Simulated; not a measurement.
# Angle-resolved view of monolayer T-PtSe2, strain +4 %, part 2 of 2

Wanted: the bands by layer, the work function or ionisation potential, and valence spectra of monolayer T-PtSe2, strain +4 %. Spin–orbit coupling is left out of the bands unless a step names it.

DFT, PBEsol, plane-wave PAW, scalar-relativistic; PAW set soft_1.

So far, gap on the k-mesh (eV): step 3 (relaxing the atoms) 1.41.

The database entry behind the starting cell has ideal inner coordinates that were not refined, so it need not match the best structure at ambient conditions.

### 4. Bands by layer (continued)

A(k,E), top over k along the path and E. Zero: valence-band maximum.

Ten even steps from '0' (0.004 eV⁻¹) to '9' (0.359 eV⁻¹), each cell a mean:
```
000000114987877964543222342000
000000000268886210123343310000
000000000012221000000000000000
000000000001110000000000000000
000000000124543211112233210000
223221123331113222222344465322
765566533200000221134311123567
111111121000000023320000000001
000001232110001122200000000000
000134558985557986641000000000
123322355569997555335421111111
553335310123432101242256677665
334431001210001210013333321123
221100011000000011111223212222
111100000000000000001111121111
554443221000000011123334445555
111111111000000011211233332111
122222344443333443332211111221
211233222222222222221000000112
111100000000000000011100011111
000000000000000000000011100000
000000000000000000000000000000
```
Columns: k along the path (Å⁻¹) from 0 to 2.56; rows upwards: E (eV) from -7.17 to 5.12.

A(k,E), middle over k along the path and E. Zero: valence-band maximum.

Ten even steps from '0' (0.02 eV⁻¹) to '9' (1.93 eV⁻¹), each cell a mean:
```
000000000001110000110000110000
000000000001110000000111000000
000000000000000000000000000000
000000000000000000000000000000
000000000123432110011111100000
111111112221012111111223333211
333334322100000111122211112333
000000110000000012210000000000
000000010000000001000000000000
000111123332123332110000000000
122211343223332234311100001111
653234310011111001342111234556
123431111110001111124543321221
334444332111111112334589876533
333222112577777533334554543333
776544455321112344444333345677
122222221100000112222233334221
334444443332223334444433322333
333345666666666666642111111223
122110011233333211112211112221
000000000000000000000011110000
000000000000000000000000000000
```
Columns: k along the path (Å⁻¹) from 0 to 2.56; rows upwards: E (eV) from -7.17 to 5.12.

Peaks of A(k,E) at the labelled points: for each region the eleven nearest the zero at most, each over 6 % of that point's highest, and the highest may be left out; weight and spread sum the levels within three half widths or 0.3 eV, so near peaks share levels. Peaks of the spectral function, the first 40 of 68 rows:

| point | weight on | E (eV) | A (1/eV) | weight near the peak | rms spread of levels (eV) |
| --- | --- | --- | --- | --- | --- |
| K | total | -5.59 | 1.937 | 1 | 0 |
| K | total | -4.97 | 3.42 | 2 | 0 |
| K | total | -3.55 | 3.399 | 2 | 0 |
| K | total | -2.71 | 2.022 | 1 | 0 |
| K | total | -2.11 | 2.01 | 2 | 0.298 |
| K | total | -1.25 | 3.344 | 2 | 0 |
| K | total | 1.63 | 3.212 | 2 | 0 |
| K | top | -5.59 | 0.08 | 0.04 | 0 |
| K | top | -4.97 | 0.141 | 0.081 | 0 |
| K | top | -3.55 | 0.268 | 0.162 | 0 |
| K | top | -2.11 | 0.186 | 0.115 | 0.191 |
| K | top | -1.25 | 0.307 | 0.185 | 0 |
| K | top | 1.63 | 0.397 | 0.248 | 0 |
| K | middle | -5.59 | 0.683 | 0.338 | 0 |
| K | middle | -4.97 | 1.363 | 0.792 | 0 |
| K | middle | -3.55 | 2.193 | 1.32 | 0 |
| K | middle | -2.71 | 1.074 | 0.564 | 0 |
| K | middle | -1.25 | 1.85 | 1.132 | 0 |
| K | middle | 1.63 | 1.206 | 0.749 | 0 |
| Γ | total | -5.49 | 3.378 | 3 | 0.282 |
| Γ | total | -4.91 | 1.969 | 3 | 0.282 |
| Γ | total | -2.99 | 3.275 | 2 | 0 |
| Γ | total | -1.15 | 2.103 | 2 | 0.268 |
| Γ | total | -0.51 | 4.414 | 3 | 0.075 |
| Γ | total | 2.63 | 3.26 | 2 | 0 |
| Γ | total | 4.23 | 1.829 | 1 | 0 |
| Γ | total | 5.01 | 2.104 | 2 | 0.25 |
| Γ | top | -4.89 | 0.233 | 0.169 | 0.218 |
| Γ | top | -1.13 | 0.23 | 0.317 | 0.252 |
| Γ | top | -0.59 | 0.518 | 0.464 | 0.26 |
| Γ | top | 2.63 | 0.266 | 0.158 | 0 |
| Γ | top | 4.23 | 0.456 | 0.264 | 0 |
| Γ | top | 5.01 | 0.38 | 0.467 | 0.24 |
| Γ | middle | -5.49 | 2.089 | 1.705 | 0.264 |
| Γ | middle | -4.91 | 0.948 | 1.705 | 0.264 |
| Γ | middle | -2.99 | 2.21 | 1.369 | 0 |
| Γ | middle | -1.15 | 0.585 | 0.604 | 0.268 |
| Γ | middle | -0.57 | 0.893 | 0.882 | 0.292 |
| Γ | middle | 2.63 | 1.195 | 0.741 | 0 |
| Γ | middle | 4.23 | 0.33 | 0.179 | 0 |

The DOS has structure finer than the step of the table below, so its rows give means over 1 eV, whole bins alone (the curve runs from -16.0 to 7.11 eV). Peaks (eV: height): total -12.5: 4.45, -4.7: 5.69, -3.6: 8.31, -2.5: 5.44; Pt 5d -4.9: 3.11, -3.6: 4.57, -2.6: 4.72, -1.6: 1.50; Se 4p -4.7: 2.75, -3.6: 3.28, -0.5: 2.55, 1.8: 2.91; Se 4s -12.5: 3.95; Pt 6s -5.7: 0.416, -4.7: 0.265, 4.8: 0.541, 5.8: 0.754.

* holds the states left over by the projection beside any projected weight of its own. Table of DOS by E, zero at the valence-band maximum; means over each step; values in states/eV/cell:

| E (eV) | total | Pt 5d | Se 4p | Se 4s | Pt 6s | Pt 6p* |
| --- | --- | --- | --- | --- | --- | --- |
| -15 | 3.4e-5 | 0 | 0 | 2.2e-5 | 1.0e-5 | 0 |
| -14 | 0.593 | 0.00645 | 0.0239 | 0.418 | 0.142 | 6.7e-4 |
| -13 | 2.10 | 0.125 | 0.0543 | 1.81 | 0.107 | 0.00434 |
| -12 | 1.30 | 0.105 | 0.00655 | 1.19 | 8.5e-4 | 0.00151 |
| -11 | 0 | 0 | 0 | 0 | 0 | 0 |
| -10 | 0 | 0 | 0 | 0 | 0 | 0 |
| -9 | 0 | 0 | 0 | 0 | 0 | 0 |
| -8 | 0 | 0 | 0 | 0 | 0 | 0 |
| -7 | 5.3e-5 | 1.2e-5 | 2.9e-5 | 0 | 1.0e-5 | 0 |
| -6 | 1.15 | 0.286 | 0.617 | 0.0335 | 0.202 | 0.0122 |
| -5 | 4.20 | 2.09 | 1.85 | 0.118 | 0.106 | 0.0375 |
| -4 | 2.83 | 1.45 | 1.19 | 0.0799 | 0.0766 | 0.0300 |
| -3 | 2.90 | 2.21 | 0.580 | 0.0359 | 0.0462 | 0.0253 |
| -2 | 2.74 | 1.43 | 1.11 | 0.0698 | 0.0926 | 0.0447 |
| -1 | 2.91 | 0.864 | 1.95 | 0.0243 | 0.0107 | 0.0619 |
| 0 | 1.27 | 0.148 | 1.10 | 0.00479 | 6.7e-4 | 0.0182 |
| 1 | 0.817 | 0.252 | 0.506 | 0.0312 | 3.6e-4 | 0.0277 |
| 2 | 3.02 | 0.864 | 2.01 | 0.0641 | 6.5e-4 | 0.0791 |
| 3 | 0.162 | 0.0469 | 0.113 | 1.6e-5 | 1.8e-6 | 0.00194 |
| 4 | 0.0880 | 0.00149 | 0.0159 | 0.00727 | 0.0343 | 0.0290 |
| 5 | 1.53 | 0.0201 | 0.306 | 0.0387 | 0.446 | 0.721 |
| 6 | 2.80 | 0.0171 | 0.234 | 0.0354 | 0.378 | 2.14 |

This run's widths, added to any smearing of the DOS itself: Gaussian 0.2 eV, Lorentzian 0.1 eV plus 0.03 an eV of depth. Table of intensity by binding energy, zero at the valence-band maximum; values in % of the maximum within 13 eV:

| binding energy (eV) | 21.2 eV | 150 eV | 1486.7 eV | 5950 eV | 9251.7 eV |
| --- | --- | --- | --- | --- | --- |
| -1 | 0.971 | 1.08 | 0.858 | 0.821 | 0.829 |
| 0 | 21.9 | 25.4 | 14.5 | 11.7 | 11.5 |
| 1 | 47.0 | 49.9 | 38.8 | 35.7 | 35.2 |
| 2 | 43.8 | 45.4 | 42.2 | 41.8 | 42.1 |
| 3 | 43.9 | 41.0 | 46.2 | 46.9 | 46.5 |
| 4 | 35.2 | 36.2 | 34.2 | 34.0 | 34.3 |
| 5 | 76.8 | 77.1 | 74.3 | 73.4 | 73.2 |
| 6 | 18.4 | 21.4 | 16.5 | 16.7 | 17.8 |
| 7 | 1.80 | 2.23 | 1.83 | 1.90 | 2.02 |
| 8 | 0.760 | 1.25 | 0.921 | 1.03 | 1.15 |
| 9 | 0.441 | 1.20 | 0.740 | 0.923 | 1.10 |
| 10 | 0.293 | 1.72 | 0.887 | 1.24 | 1.56 |
| 11 | 0.210 | 4.04 | 1.84 | 2.79 | 3.66 |
| 12 | - | 35.3 | 15.2 | 23.9 | 31.8 |
| 13 | - | 54.6 | 23.2 | 36.9 | 49.3 |
| 14 | - | 18.5 | 7.72 | 12.7 | 17.4 |
| 15 | - | 2.89 | 1.26 | 1.99 | 2.67 |

Maxima picked by a test of local sharpness, so broad peaks and shoulders can be missing; peaks within 0.45 eV of a curve's cut are left out. Valence peaks, by row:

| photon energy (eV) | binding energy (eV) | height (% of the maximum within 13 eV) | main shell | its share (%) |
| --- | --- | --- | --- | --- |
| 21.2 | 4.868 | 82.15 | Pt 5d | 64.11 |
| 21.2 | 3.568 | 100 | Pt 5d | 70.37 |
| 21.2 | 2.518 | 83.07 | Pt 5d | 88.34 |
| 21.2 | 1.468 | 56.63 | Pt 5d | 52.34 |
| 21.2 | 0.6183 | 49.3 | Se 4p | 67.21 |
| 150 | 12.52 | 86.05 | Se 4s | 94.18 |
| 150 | 4.818 | 84.5 | Pt 5d | 51.08 |
| 150 | 3.568 | 100 | Pt 5d | 59.07 |
| 150 | 2.518 | 75.98 | Pt 5d | 81.07 |
| 150 | 1.468 | 59.38 | Se 4p | 54.15 |
| 150 | 0.5683 | 53.96 | Se 4p | 75.07 |
| 1487 | 12.52 | 37.48 | Se 4s | 83.59 |
| 1487 | 4.868 | 79.35 | Pt 5d | 76.13 |
| 1487 | 3.568 | 100 | Pt 5d | 80.71 |
| 1487 | 2.518 | 91.02 | Pt 5d | 92.46 |
| 1487 | 1.518 | 50.78 | Pt 5d | 68.02 |
| 1487 | 0.6683 | 37.85 | Pt 5d | 50.71 |
| 5950 | 12.52 | 58.63 | Se 4s | 88.95 |
| 5950 | 4.868 | 78.49 | Pt 5d | 79.75 |
| 5950 | 3.568 | 100 | Pt 5d | 83.64 |
| 5950 | 2.518 | 93.9 | Pt 5d | 92.88 |
| 5950 | 1.518 | 48.66 | Pt 5d | 73.55 |
| 5950 | 0.6683 | 33.69 | Pt 5d | 59.05 |
| 9252 | 12.52 | 77.74 | Se 4s | 91.53 |
| 9252 | 4.868 | 78.69 | Pt 5d | 78.39 |
| 9252 | 3.568 | 100 | Pt 5d | 82.41 |
| 9252 | 2.518 | 93.78 | Pt 5d | 91.64 |
| 9252 | 1.518 | 48.53 | Pt 5d | 72.66 |
| 9252 | 0.6683 | 33.13 | Pt 5d | 59.15 |

From the valence-band maximum. Planar mean, electrostatic potential against z:

z (Å), planar mean, electrostatic potential (eV) and a bar from the least value:
```
      0.0        5.6 ##############################
      0.5        5.6 ##############################
      1.0        5.6 ##############################
      1.5        5.6 ##############################
      2.0        5.6 ##############################
      2.5        5.6 ##############################
      3.0        5.6 ##############################
      3.5        5.6 ##############################
      4.0        5.6 ##############################
      4.5        5.6 ##############################
      5.0        5.6 ##############################
      5.5        5.5 ##############################
      6.0        5.2 #############################
      6.5        3.8 ###########################
      7.0       -0.3 ###################
      7.5       -1.4 #################
      8.0       -5.9 #########
      8.5      -10.9 
      9.0      -11.0 
      9.5       -6.4 ########
     10.0       -1.5 #################
     10.5       -0.4 ###################
     11.0        3.6 ##########################
     11.5        5.1 #############################
     12.0        5.5 ##############################
     12.5        5.6 ##############################
     13.0        5.6 ##############################
     13.5        5.6 ##############################
     14.0        5.6 ##############################
     14.5        5.6 ##############################
     15.0        5.6 ##############################
     15.5        5.6 ##############################
     16.0        5.6 ##############################
     16.5        5.6 ##############################
     17.0        5.6 ##############################
```

Shapes are the site's partial DOS without matrix elements, which overweights lines from ligand s bands. The intensity by emission energy less the core level's binding energy, zero at the valence-band maximum; read off at these points; values in % of the unpolarised maximum:

| emission energy less the core level's binding energy (eV) | Se K-beta valence | Se K-beta valence, E along x | Se K-beta valence, E along y | Se K-beta valence, E along z | Se L3-N1 | Pt L-beta5 |
| --- | --- | --- | --- | --- | --- | --- |
| -15.50 | 2.60 | 2.46 | 2.46 | 2.89 | 9.08 | 7.49 |
| -15.00 | 3.00 | 2.79 | 2.79 | 3.43 | 14.0 | 8.30 |
| -14.50 | 3.51 | 3.20 | 3.20 | 4.12 | 23.7 | 9.21 |
| -14.00 | 4.09 | 3.70 | 3.70 | 4.87 | 40.2 | 10.2 |
| -13.50 | 4.64 | 4.22 | 4.22 | 5.47 | 61.8 | 11.3 |
| -13.00 | 5.03 | 4.66 | 4.66 | 5.76 | 87.8 | 12.4 |
| -12.50 | 5.22 | 4.95 | 4.95 | 5.75 | 98.9 | 13.4 |
| -12.00 | 5.34 | 5.21 | 5.21 | 5.62 | 69.2 | 14.5 |
| -11.50 | 5.58 | 5.58 | 5.58 | 5.59 | 36.2 | 15.6 |
| -11.00 | 6.03 | 6.16 | 6.16 | 5.78 | 19.9 | 16.9 |
| -10.50 | 6.73 | 6.99 | 6.99 | 6.22 | 12.3 | 18.5 |
| -10.00 | 7.72 | 8.11 | 8.11 | 6.92 | 8.32 | 20.5 |
| -9.50 | 9.06 | 9.63 | 9.63 | 7.91 | 6.04 | 23.1 |
| -9.00 | 10.9 | 11.7 | 11.7 | 9.26 | 4.63 | 26.3 |
| -8.50 | 13.4 | 14.6 | 14.6 | 11.1 | 3.72 | 30.4 |
| -8.00 | 17.1 | 18.8 | 18.8 | 13.7 | 3.14 | 35.4 |
| -7.50 | 22.5 | 25.0 | 25.0 | 17.4 | 2.82 | 41.6 |
| -7.00 | 30.7 | 34.5 | 34.5 | 22.9 | 2.77 | 49.0 |
| -6.50 | 42.6 | 48.4 | 48.4 | 31.1 | 3.17 | 57.5 |
| -6.00 | 58.0 | 65.9 | 65.9 | 42.3 | 4.23 | 66.9 |
| -5.50 | 73.6 | 82.4 | 82.4 | 56.2 | 5.51 | 76.2 |
| -5.00 | 84.8 | 92.1 | 92.1 | 70.2 | 6.87 | 84.9 |
| -4.69 | 88.2 | 93.7 | 93.7 | 77.3 | 7.50 | 89.5 |
| -4.50 | 89.1 | 93.3 | 93.3 | 80.6 | 7.31 | 92.0 |
| -4.00 | 89.3 | 90.8 | 90.8 | 86.3 | 6.50 | 97.1 |
| -3.50 | 87.6 | 88.2 | 88.2 | 86.5 | 6.39 | 99.7 |
| -3.00 | 84.8 | 85.6 | 85.6 | 83.1 | 4.84 | 99.5 |
| -2.50 | 85.6 | 85.6 | 85.6 | 85.5 | 4.66 | 96.2 |
| -2.00 | 91.3 | 87.9 | 87.9 | 98.2 | 4.65 | 90.4 |
| -1.50 | 98.0 | 89.0 | 89.0 | 116 | 3.85 | 82.5 |
| -1.09 | 100.0 | 86.9 | 86.9 | 126 | 2.90 | 75.1 |
| -1.00 | 99.7 | 85.8 | 85.8 | 127 | 2.70 | 73.5 |
| -0.79 | 97.8 | 82.5 | 82.5 | 128 | 2.30 | 69.5 |
| -0.50 | 92.0 | 75.5 | 75.5 | 125 | 1.86 | 64.1 |
| 0.00 | 74.5 | 58.8 | 58.8 | 106 | 1.27 | 55.0 |
| 0.50 | 53.8 | 41.9 | 41.9 | 77.4 | 0.883 | 46.7 |
| 1.00 | 37.4 | 29.5 | 29.5 | 53.1 | 0.683 | 39.5 |

Sums over each group's atoms; left-over states aren't shared out by site. Site centres, by row:

| group | element | shell | occupied states | centre of occupied part (eV) | centre up to the window's top (eV) |
| --- | --- | --- | --- | --- | --- |
| layer 1 | Se | 4s | 1.89 | -11.9 | -11.18 |
| layer 1 | Se | 4p | 4.24 | -2.902 | -1.407 |
| layer 2 | Pt | 6s | 0.7849 | -7.318 | -0.3512 |
| layer 2 | Pt | 5d | 8.706 | -3.566 | -2.892 |
| layer 3 | Se | 4s | 1.89 | -11.9 | -11.18 |
| layer 3 | Se | 4p | 4.24 | -2.902 | -1.407 |

Window up to 7.1 eV. Shell moments, by row:

| element | shell | occupied states an atom | centre of occupied part (eV) | rms width of occupied part (eV) | centre up to the window's top (eV) | rms width up to the window's top (eV) |
| --- | --- | --- | --- | --- | --- | --- |
| Se | 4s | 1.89 | -11.9 | 2.765 | -11.18 | 4.254 |
| Se | 4p | 4.24 | -2.902 | 2.168 | -1.407 | 3.142 |
| Pt | 6s | 0.7849 | -7.318 | 4.446 | -0.3512 | 7.062 |
| Pt | 6p* | 0.2363 | -2.916 | 2.38 | 5.649 | 2.187 |
| Pt | 5d | 8.706 | -3.566 | 2.049 | -2.892 | 2.653 |

The spectra weight each projected shell by its atomic cross section (Dirac–Hartree–Slater) and angular factor, for unpolarised light with the analyser at 60° from the beam. Broadening, on top of any smearing of the DOS itself: a Gaussian of 0.2 eV and a Lorentzian of 0.1 eV plus 0.03 times the binding energy (full widths), Fermi edge at 300 K. Each atom is damped by exp[−depth/(λ cos θ)], θ = 30° from the normal, λ from the universal curve. Curves are cut 10 eV under the photon energy, above any shell that the free atom's threshold puts out of reach, or at the lower edge of the window: 11.2 eV at 21.2 eV, 16 eV at 150 eV, 16 eV at 1486.7 eV, 16 eV at 5950 eV and 16 eV at 9251.7 eV. A star in tables and legends marks shells that hold the states left over by the projection (0.9 % of the filled ones), a stand-in for orbitals that the files don't project on. Dipole terms alone, which is rough above 3 keV; no background, satellites or final-state effects.

Share of each shell in the spectrum's area (%), by photon energy:

| shell | 21.2 eV | 150 eV | 1486.7 eV | 5950 eV | 9251.7 eV |
| --- | --- | --- | --- | --- | --- |
| Se 4s | 0.0 | 29.0 | 14.3 | 22.1 | 28.0 |
| Se 4p | 38.6 | 32.8 | 20.1 | 13.5 | 12.0 |
| Pt 6s | 0.1 | 0.9 | 0.7 | 1.7 | 2.6 |
| Pt 5d | 61.3 | 37.2 | 64.8 | 62.5 | 57.2 |

Cross sections used, in Mb an electron:

| shell | 21.2 eV | 150 eV | 1486.7 eV | 5950 eV | 9251.7 eV |
| --- | --- | --- | --- | --- | --- |
| Se 4s | - | 0.040 | 0.0011 | 6.6e-5 | 2.4e-5 |
| Se 4p | 2.0 | 0.021 | 6.9e-4 | 1.9e-5 | 4.9e-6 |
| Pt 6s | 0.067 | 0.0059 | 2.6e-4 | 2.4e-5 | 1.1e-5 |
| Pt 5d | 3.6 | 0.023 | 0.0022 | 8.3e-5 | 2.2e-5 |

Regions along c: top from 10.5 to 14.0 Å, middle from 8.2 to 9.4 Å.

States with weight above 0.08 nearest the zero at K of the zone, within the window kept, -6.2 to 5.2 eV (levels that the program groups as degenerate share a row):

| E (eV) | weight, total | weight, top | weight, middle |
| --- | --- | --- | --- |
| -5.60 | 1.00 | 0.04 | 0.34 |
| -4.97 | 2.00 | 0.08 | 0.79 |
| -3.54 | 2.00 | 0.16 | 1.32 |
| -2.70 | 1.00 | 0.01 | 0.56 |
| -2.11 | 1.00 | 0.10 | 0.08 |
| -1.25 | 2.00 | 0.18 | 1.13 |
| 1.62 | 2.00 | 0.25 | 0.75 |

States with weight above 0.08 nearest the zero at Γ of the zone, within the window kept, -6.2 to 5.2 eV (levels that the program groups as degenerate share a row):

| E (eV) | weight, total | weight, top | weight, middle |
| --- | --- | --- | --- |
| -5.49 | 2.00 | 0.03 | 1.26 |
| -4.89 | 1.00 | 0.14 | 0.45 |
| -2.98 | 2.00 | 0.01 | 1.37 |
| -1.16 | 1.00 | 0.10 | 0.28 |
| -0.62 | 1.00 | 0.21 | 0.32 |
| -0.46 | 2.00 | 0.15 | 0.28 |
| 2.64 | 2.00 | 0.16 | 0.74 |
| 4.23 | 1.00 | 0.26 | 0.18 |
| 5.00 | 1.00 | 0.17 | 0.18 |

States with weight above 0.08 nearest the zero at M of the zone, within the window kept, -6.2 to 5.2 eV (levels that the program groups as degenerate share a row):

| E (eV) | weight, total | weight, top | weight, middle |
| --- | --- | --- | --- |
| -3.87 | 1.00 | 0.08 | 0.52 |
| -3.79 | 1.00 | 0.12 | 0.22 |
| -2.64 | 1.00 | 0.00 | 0.84 |
| -2.57 | 1.00 | 0.01 | 0.71 |
| -2.46 | 1.00 | 0.05 | 0.25 |
| -2.06 | 1.00 | 0.07 | 0.51 |
| -1.26 | 1.00 | 0.20 | 0.22 |
| 1.94 | 1.00 | 0.12 | 0.50 |
| 2.52 | 1.00 | 0.09 | 0.29 |
| 4.57 | 1.00 | 0.17 | 0.26 |

The largest force component on a free atom is 0.053 eV/Å, a little over the usual target of 0.03 eV/Å.

### 5. What came out

```yaml
ionisation_potential: 5.58 eV
electron_affinity_kohn_sham: 4.56 eV
```

What this shows: The valence top of monolayer T-PtSe2, strain +4 % lies 5.58 eV below the vacuum and the lowest empty level 4.56 eV. The gap on the path is indirect, from a point between K and Γ to a point between Γ and M. At 21.2 eV the valence spectrum has its highest listed peaks within 10.8 eV at 0.6 eV (Se 4p), 1.5 eV (Pt 5d), 2.5 eV (Pt 5d), 3.6 eV (Pt 5d) and 4.9 eV (Pt 5d). At 1486.7 eV the valence spectrum has its highest listed peaks within 13 eV at 0.7 eV (Pt 5d), 1.5 eV (Pt 5d), 2.5 eV (Pt 5d), 3.6 eV (Pt 5d) and 4.9 eV (Pt 5d). The shell named is the one with most of the intensity, cross sections included, not always the one with most states there. In the main run, from 1486.7 eV towards hard X-rays the Se 4s share grows by 14 points, as its cross section falls more slowly with photon energy than those of the shells it gains on. The strain counts from the parent's lattice, not from this functional's own. Where the k-mesh misses a band edge that the path finds, ionisation potential and affinity are moved to the path's edges (step: bands). Spin–orbit coupling is left out, which matters for the heavy atoms here. The affinity uses the Kohn–Sham gap, which is too small, so the true affinity is lower and the true ionisation potential usually higher.

Measured cost of the runs behind these results (PtSe2, 3 atoms, cutoff 420 eV), all on 4 threads of Intel Xeon 6975P-C (Granite Rapids), shared host:

| run | level | k-mesh | dense mesh | wall time |
| --- | --- | --- | --- | --- |
| SCF and DOS | PBEsol | 12×12×6 | 12×12×8 | 3.6 s |
| relaxation of atoms | PBEsol+D3(BJ) | 6×6×1 | – | 2.6 s |
| SCF, states at listed k-points and DOS | PBEsol | 12×12×1 | – | 3.5 s |

[Logs are printed without paths, hosts, clocks, repeated set-up lines and the standing remarks that a program may print on its own settings, such as how far it seeks lower states.]

[Hosts, paths, dates, database ids (printed as entryN), source tags and the programs' standing remarks are cut or masked in the printed files.]

[Maps of the electrostatic potential energy from the program leave out the sawtooth potential of an applied field or a dipole correction, so their vacuum need not be flat; work functions include it.]
